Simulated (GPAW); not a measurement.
All by GPAW, LDA, RPA, without spin-orbit coupling, without spin polarisation; meshes and broadenings differ.

Task: Order these by electronic dielectric constant ε∞ (mean of the axes), highest first.
A. GaN (F-43m), 11.4 Å³ an atom
B. AlAs (F-43m), 22.7 Å³ an atom
C. AlP (F-43m), 20.2 Å³ an atom
D. AlN (P6_3mc), 10.5 Å³ an atom

Result: B (9.23), C (8.00), A (5.89), D (4.37).

For reference: AlN, ε∞ = 4.31 along the first axis, strongest peak along the first axis at 7.82 eV; AlP, ε∞ = 8.00 along the first axis, strongest peak along the first axis at 4.41 eV; GaN, ε∞ = 5.89 along the first axis, strongest peak along the first axis at 7.10 eV; AlAs, ε∞ = 9.23 along the first axis, strongest peak along the first axis at 4.17 eV.

Wall times in the study that this comes from, which may hold more runs than are used here (GPAW, LDA, cutoff 500 eV), on shared hosts:

| run | formula | atoms | k-mesh | local-field cutoff | hardware | runs | wall time |
| --- | --- | --- | --- | --- | --- | --- | --- |
| SCF | AlN | 4 | 9×9×5 | – | 1 thread of Arm Neoverse V1 | 1 | 15 s |
| states at fixed density | AlN | 4 | 12×12×6 | – | 1 thread of Arm Neoverse V1 | 1 | 87 s |
| dielectric function | AlN | 4 | 12×12×6 | 80 eV | 1 thread of Arm Neoverse V1 | 1 | 13 s |
| states and momentum matrix elements | AlN | 4 | 10×10×6 | – | 1 thread of Arm Neoverse V1 | 1 | 3.1 min |
| dielectric function | AlP | 2 | 11×11×11 | 50 eV | 1 thread of Arm Neoverse V2 | 1 | 3.2 s |
| SCF | AlP | 2 | 7×7×7 | – | 1 thread of Arm Neoverse V2 | 7 | 2.7 to 3.7 s each |
| states at fixed density | AlP | 2 | 11×11×11 | – | 1 thread of Arm Neoverse V2 | 7 | 18 to 31 s each |
| dielectric function | GaN | 2 | 13×13×13 | 50 eV | 1 thread of Arm Neoverse V2 | 1 | 3.2 s |
| SCF | GaN | 2 | 9×9×9 | – | 1 thread of Arm Neoverse V2 | 6 | 4 to 7.8 s each |
| states at fixed density | GaN | 2 | 13×13×13 | – | 1 thread of Arm Neoverse V2 | 6 | 16 to 40 s each |
| SCF | AlAs | 2 | 7×7×7 | – | 1 thread of Arm Neoverse V1 | 7 | 4.2 to 4.8 s each |
| states at fixed density | AlAs | 2 | 11×11×11 | – | 1 thread of Arm Neoverse V1 | 7 | 36 to 53 s each |
| dielectric function | AlAs | 2 | 11×11×11 | 50 eV | 1 thread of Arm Neoverse V1 | 1 | 5 s |

Each time is that of one step. Some steps read the files of earlier runs, which need not all be listed here.
